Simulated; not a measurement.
# The substitutional impurity C_N in AlN (F-43m) at charge −1, part 2 of 2

One charge state (−1) of a substitutional impurity in AlN (F-43m), run in a cell of 54 host atoms with 1 N taken out and 1 C put in.

Plane-wave PAW DFT, r2SCAN; relaxation and single points of a defect supercell at fixed charge in a uniform background.

So far: Set-up; Relaxation, r2SCAN.

## 3. Single point on the relaxed structure

Level of this step: plane-wave PAW DFT, r2SCAN; single point of a charged defect supercell on the structure relaxed with r2SCAN; PAW set soft_1.

Defect states can disperse in a cell of this size, so the energy is taken again at a 2×2×2 shifted mesh, on the relaxed structure. This run also reports how far each state near the gap is spread.

The sampling is now a 2×2×2 shifted mesh.

qm1.point/input.yaml

```yaml
crystal:
  checkpoint: "../qm1.relax.run"
  host: checkpoint
total_charge: -1
basis:
  ecutwfc: 500
  xc_grid: 2
hamiltonian:
  xc: r2scan
  pseudopotentials: { kind: paw, paw: { folder: soft_1 } }
kpoints:
  mp_grid: { grid: [2, 2, 2], shift: [0.5, 0.5, 0.5] }
scf:
  occupations: { method: fermi_dirac, width: 0.01 }
  max_iter: 80
output:
  forces: true
  eigenvalues: true
  charged_corrections:
    epsilon: 4.64
    static_epsilon: 8.51
    defect_position: [0.416667, 0.416667, 0.416667]
  eigenstates: { localisation: true }
  populations: true
  band_densities: [{ bands: [v1, v1] }, { bands: [c1, c1] }]
  write_density: true
  write_potential: true
  volumetric_format: npy
  elf: true
checkpoint:
  read: "../qm1.relax.run"
  write: "../qm1.point.run"
  compress: false
  write_wavefunctions: false
  write_every: 100000
```

On the command line:

```console
$ dft run input.yaml --threads 4 --pin off --max-ram 7536MiB --backend cpu --events-out ev --progress --plain --runs-dir out
```

Numbers of over 12 decimals in the logs are rounded to 6 here.

What it wrote:

```text
[...]
crystal.checkpoint: the structure is that of <dir>, a `relax` run, at its step 5: its result, under r2scan at a charge of -1 e; 54 atoms read, 0 with a starting moment; crystal.structure_sha256 for this input is
[...]
Crystal: 54 atoms, lattice volume = 563.102 Å³
Basis set: ecut = 500 eV, 14331 PW (Γ), exchange–correlation on 144×144×144 points (8 copies of the dense FFT grid, shifted against one another)
Bands: 162, of which v1, the nominal top of the filled ones, is band 108 counted from 1 (107 counted from 0)
Symmetry: 1 space group operations
[...]
k-points: 4 of 8 (time reversal used)
[...]
SCF iter   7: F=-24921.736375 eV  HF=-24921.736375 eV  |F-HF|=1.41e-8  |Δ(HF+E_count)|=   4.02e-8  Δρ=2.50e-6  dr2=2.71e-8  dr2_τ=4.17e-9  ethr=4.63e-11  ⟨swp⟩=15.2  Hψ=4134  notcnv=0
SCF 1 converged in 7 iterations: F = -24921.736375 eV  dr2 = 2.71e-8
[...]
SCF converged after 7 iterations
Free energy (F): -24921.736375 eV
[...]
Internal energy: -24921.736375 eV  (E = F + TS)
E sigma→0 (E₀):  -24921.736375 eV
Fermi energy:    9.381664 eV
[...]
--- Forces (eV/Å), atoms counted from 1 ---
  atom   1  Al     0.03656211     0.04006393     0.04023509
  atom   2  N     -0.02993655    -0.03291969    -0.03736744
  [... 7 atoms left out ...]
  atom  10  N     -0.05185807    -0.03036184    -0.03478740
  [... 1 atom left out ...]
  atom  12  N     -0.06035303    -0.04295230    -0.02683832
  [... 9 atoms left out ...]
  atom  22  N     -0.03253833    -0.04862847    -0.03534944
  [... 1 atom left out ...]
  atom  24  N     -0.05556312    -0.05177653    -0.03096698
  [... 1 atom left out ...]
  atom  26  N     -0.03030839    -0.02584694    -0.05548940
  atom  27  Al     0.01736310     0.01047001     0.01977612
  atom  28  C     -0.04718338    -0.04605514    -0.05237344
  atom  29  Al     0.06174782     0.04802678     0.02650328
  [... 3 atoms left out ...]
  atom  33  Al     0.05691396     0.02420581     0.05831295
  [... 11 atoms left out ...]
  atom  45  Al     0.02229175     0.05690389     0.05773705
  [... 9 atoms left out ...]
  max |Σ_I F_I| component: 6.79e-3 eV/Å
--- Charged-cell corrections in eV (Makov–Payne, q = -1.000 e, ε = 4.640 of the electrons, 8.510 with the ions) ---
[...]
E_corr1          = +0.542727  (monopole, q²α_M/2εL)
  F Makov-Payne    = n/a  (the rows are of the electrons' constant alone; dft place-levels tells what screens the charge)
[...]
--- Band table (eV) ---
[...]
[... further k-points left out ...]
--- Löwdin populations: 54 sites ---
  site symbol       q [e]
     0     Al      1.8989
     1      N      6.0568
  [... 7 atoms left out ...]
     9      N      6.0572
  [... 1 atom left out ...]
    11      N      6.0574
  [... 9 atoms left out ...]
    21      N      6.0573
  [... 1 atom left out ...]
    23      N      6.0573
  [... 1 atom left out ...]
    25      N      6.0572
    26     Al      1.9630
    27      C      5.2941
    28     Al      1.9627
  [... 3 atoms left out ...]
    32     Al      1.9627
  [... 11 atoms left out ...]
    44     Al      1.9627
  [... 9 atoms left out ...]
  spilling = 0.008047 (of n_electrons = 216.000000)
--- Band densities, each state counted as filled ---
  window                                       electrons  max residual (eV)  cut levels
  bands: [v1, v1]                               2.000000             2.9e-9           1
  bands: [c1, c1]                               2.000000             1.1e-4           1
```

Elapsed: 50 s, on 4 threads of Arm Neoverse V1, shared host; peak memory 2.5 GiB; 3.2 min of CPU time.

The column dr2 measures how far the density is from self-consistency, as an energy; F and HF (Harris–Foulkes) agree once it is small.

Under r2SCAN at a 2×2×2 shifted mesh the largest force component on this structure is 0.06 eV/Å.

States next to the filling edge at the first k-point, on the run's own zero (eigenstates.tsv). The participation number counts the atoms that a state is spread over, of 54; bands count from 0.

```
spin  band  energy (eV)  occupation  participation  largest share on  share
both   102        6.356        2.00           24.6               N54   0.09
both   103        6.511        2.00           28.7               N48   0.05
both   104        6.512        2.00           28.7               N52   0.05
both   105        7.533        2.00            4.2               C28   0.46
both   106        7.761        2.00            4.4               C28   0.45
both   107        7.761        2.00            4.4               C28   0.45
both   108       11.768        0.00           50.4              Al11   0.03
both   109       11.768        0.00           50.4              Al23   0.03
both   110       11.772        0.00           49.8              Al53   0.03
both   111       12.104        0.00           50.6                N6   0.03
both   112       12.569        0.00           51.4              Al39   0.03
```

Under r2SCAN at the first k-point of a 2×2×2 shifted mesh, the highest filled state is spread over 4 of 54 atoms, and the lowest empty one, 4.01 eV above it, is spread over 50 of 54 atoms.

Valence electrons by atom (Löwdin), nearest atoms first, with the excess over far atoms of the same element, which can also hold differences between inequivalent host sites (the log counts sites from 0):

```
atom  distance from the centre (Å)  electrons  excess
 C28                          0.01      5.294       -
Al29                          1.88      1.963   0.063
Al27                          1.88      1.963   0.063
Al33                          1.89      1.963   0.063
Al45                          1.89      1.963   0.063
 N22                          3.11      6.057   0.003
 N10                          3.11      6.057   0.003
 N12                          3.11      6.057   0.003
```

Smooth density of the highest filled band in the ac plane at fractional y = 0.417, through the centre, with atoms of N and C within 0.45 Å of it.

Values in Å⁻³, 13 rows by 16 columns, each cell a mean:
```
0.00 0.00 0.00 0.00 0.00 0.00 0.00 0.00 0.00 0.00 0.00 0.00 0.00 0.01 0.01 0.00
0.02 0.00 0.00 0.00 0.00 0.00 0.01 0.00 0.00 0.00 0.00 0.00 0.00 0.00 0.00 0.01
0.06 0.03 0.00 0.00 0.00 0.00 0.01 0.01 0.00 0.00 0.00 0.00 0.00 0.00 0.00 0.01
0.01 0.05 0.06 0.01 0.00 0.00 0.02 0.01 0.00 0.00 0.00 0.00 0.00 0.00 0.00 0.00
0.00 0.01 0.02 0.00 0.01 0.01 0.00 0.00 0.00 0.00 0.00 0.00 0.00 0.00 0.00 0.00
0.00 0.00 0.00 0.01 0.04 0.08 0.04 0.01 0.00 0.00 0.00 0.00 0.00 0.00 0.00 0.00
0.01 0.00 0.00 0.01 0.05 0.20 0.21 0.04 0.01 0.00 0.00 0.01 0.00 0.00 0.00 0.00
0.01 0.01 0.02 0.00 0.02 0.08 0.21 0.22 0.08 0.02 0.00 0.02 0.01 0.01 0.00 0.00
0.00 0.00 0.01 0.00 0.00 0.01 0.05 0.20 0.16 0.05 0.00 0.00 0.00 0.00 0.00 0.00
0.00 0.00 0.00 0.00 0.00 0.00 0.01 0.03 0.04 0.03 0.00 0.00 0.00 0.00 0.00 0.00
0.00 0.00 0.00 0.00 0.00 0.00 0.01 0.00 0.00 0.00 0.01 0.03 0.01 0.00 0.00 0.00
0.00 0.00 0.00 0.00 0.00 0.00 0.02 0.01 0.00 0.00 0.01 0.08 0.03 0.01 0.00 0.00
0.00 0.00 0.00 0.00 0.00 0.00 0.01 0.01 0.00 0.00 0.00 0.00 0.05 0.04 0.01 0.00
```
Columns run along a (9.3 Å), rows up along c (9.3 Å). Atoms in or near the plane, at fractional coordinates: N at (0.08, 0.08), N at (0.08, 0.42), N at (0.08, 0.75), N at (0.42, 0.08), C at (0.42, 0.42), N at (0.42, 0.75), N at (0.75, 0.08), N at (0.75, 0.42), N at (0.75, 0.75).

Smooth density of the lowest empty band in the ac plane at fractional y = 0.417, through the centre, with atoms of N and C within 0.45 Å of it.

Ten steps, logarithmic in the rise over the least value, from '_' (0.51 × 1e-3 Å⁻³) to '@' (9.37 × 1e-3 Å⁻³), each cell a mean:
```
**++==----++**####**--__--==++######**==--::--++**##
**++++==++++**####**==----++++**####**++==--==++****
======++++++++****++--::==++********++======++++====
==++++==++++++====++==..--++++++====++++--========::
**%%%%**======----##%%##++==++++==++##%%##======--::
##@@@@@@++--======##@@@@##====++==++%%@@@@**--====--
++%%@@@@##==++**++**%%@@%%++==++++++##@@@@##++++**++
**++####**++**####****##**++++**##**++**##**++**####
##++======++**####**==--====++**####**++======**##%%
##**++====++++**##**++====++****####**++++++++****##
++====++++++++++****++====++******++++==++++++****++
++++====++++++==++++++====++++++==++++++====++++++==
**%%%%**==========**##**++======--++##%%##----==----
**%%@@%%++--======**####**++====--++%%@@@@**..::::__
==%%@@%%**==++++++**####**++++++++++##@@%%##====++==
**++****++++**##****++****++****##**********++++####
##**====--++**####**++====++++**####**==::--==**##%%
##**++====++**####**++======++**####**++====++**####
**++====++++++++**++==--==++++++++++++====++++++++**
++++++====++======++++====++++++==++++++--==++++++==
**%%%%**======--==##%%%%++==++++==**%%%%##====++==--
**@@@@%%++==++====##@@@@%%====++==++%%@@@@##====++--
++%%@@%%**++****++**%%@@%%++==++++++##@@@@##====++++
++++****++++**####++==****++++**##**++**##++--++****
```
Columns run along a (9.3 Å), rows up along c (9.3 Å). Atoms in or near the plane, at fractional coordinates: N at (0.08, 0.08), N at (0.08, 0.42), N at (0.08, 0.75), N at (0.42, 0.08), C at (0.42, 0.42), N at (0.42, 0.75), N at (0.75, 0.08), N at (0.75, 0.42), N at (0.75, 0.75).

Valence density in the ac plane at fractional y = 0.417, through the centre, with atoms of N and C within 0.45 Å of it. It is the smooth field of the valence electrons, not physical close to the nuclei.

Ten even steps from '_' (0.1 e/Å³) to '@' (3.4 e/Å³), each cell a mean:
```
______....____________......____________......______
____________________________________________________
....______________..________________..______________
::--::__________..----..__________::--::..________..
==%%**--________::++%%++::________--**##==..______..
==@@@@##::______..++@@@@++..______::##@@%%--..____..
::**%%%%==..______::##@@##--..____..==%%@@++::______
__::--==--..______..::====::..______..--==--::______
______....____________......____________......______
____________________________________________________
..______________....________________..______________
::--..__________..::::..__________..--::..________..
==##**::________..--==--..________::**##==..______..
==@@@@##::______..--====--..______::##@@@@==..____..
::**@@%%==..____..::======::..____..==%%@@**::______
__::====--..______..::----::..______..--====::______
____......____________......____________......______
____________________________________________________
..__________________________________________________
::--..__________..::::..__________..::::..________..
==##**--________::++##++..________::**##==..______..
==@@@@##::______..++@@@@++..______::##@@@@==..____..
::**@@%%==..____..--%%@@##--..____..==%%@@**::______
__::--==--..______..::====::..______..--++==::..____
```
Columns run along a (9.3 Å), rows up along c (9.3 Å). Atoms in or near the plane, at fractional coordinates: N at (0.08, 0.08), N at (0.08, 0.42), N at (0.08, 0.75), N at (0.42, 0.08), C at (0.42, 0.42), N at (0.42, 0.75), N at (0.75, 0.08), N at (0.75, 0.42), N at (0.75, 0.75).

From the caveats of place-levels on the r2SCAN run of this state at a 2×2×2 shifted mesh, each cut to its opening words:

- charge −1: its alignment with the host at atomic sites is doubtful: the mean over the far sites moves by +0.1741 eV from their farther parts to their nearer, more than [...]

## 4. Outcome

| Quantity | Value |
| --- | --- |
| charge | −1 |
| total moment | none, the run has no spin polarisation |
| energy gained in the first finished relaxation of this state as set up | 1.58 eV, from the randomly displaced start |
| largest displacement from the ideal sites | 0.03 Å |
| neighbours of C28 | Al 1.88, Al 1.88, Al 1.88, Al 1.89, N 3.11, N 3.11, N 3.11, N 3.12, N 3.12, N 3.12, N 3.12, N 3.12, N 3.12, N 3.12 Å |
| correction by place-levels, image charge and alignment (r2SCAN) | 0.29 eV |
| move of C28 off its site | 0.00 Å |
| highest filled state at the first k-point | spread over 4 of 54 atoms |
| lowest empty state at the first k-point | 4.01 eV above it, spread over 50 of 54 atoms |

At charge −1 the cell relaxes by 1.58 eV from its start (a figure that depends in part on that start) in its first finished relaxation; after the last one (r2SCAN) atoms stand up to 0.03 Å from the ideal sites; at the first k-point the highest filled state is spread over 4 of 54 atoms and the lowest empty one lies 4.01 eV above it. place-levels (r2SCAN) holds charge −1 at 0 μB, and puts (0/−1) at 1.36 eV above the valence top, with a gap of 3.92 eV. The energy fell by 1.576 eV from the randomly displaced start; against the sites as typed, N30 ends farthest off, by 0.03 Å, once the mean shift is taken out. Against a neutral run at the same places, place-levels reads the difference in charge as narrow (1.30 Å where it is widest against the cell, wide from 1.31 Å); the carrier so read can be that of either run. Keep in mind: r2SCAN makes the gap too small and tends to spread out bound carriers.

[Logs are printed without paths, hosts, clocks, repeated set-up lines and the standing remarks that a program may print on its own settings, such as how far it seeks lower states.]

[Hosts, paths, dates, database ids (printed as entryN), source tags and the programs' standing remarks are cut or masked in the printed files.]

[A defect's name tells the site on which it was built; relaxed atoms can leave that site.]

[For some hosts the program warned that the k-mesh of the response run may be too coarse for force constants and the static dielectric constant; such warnings are not shown here.]
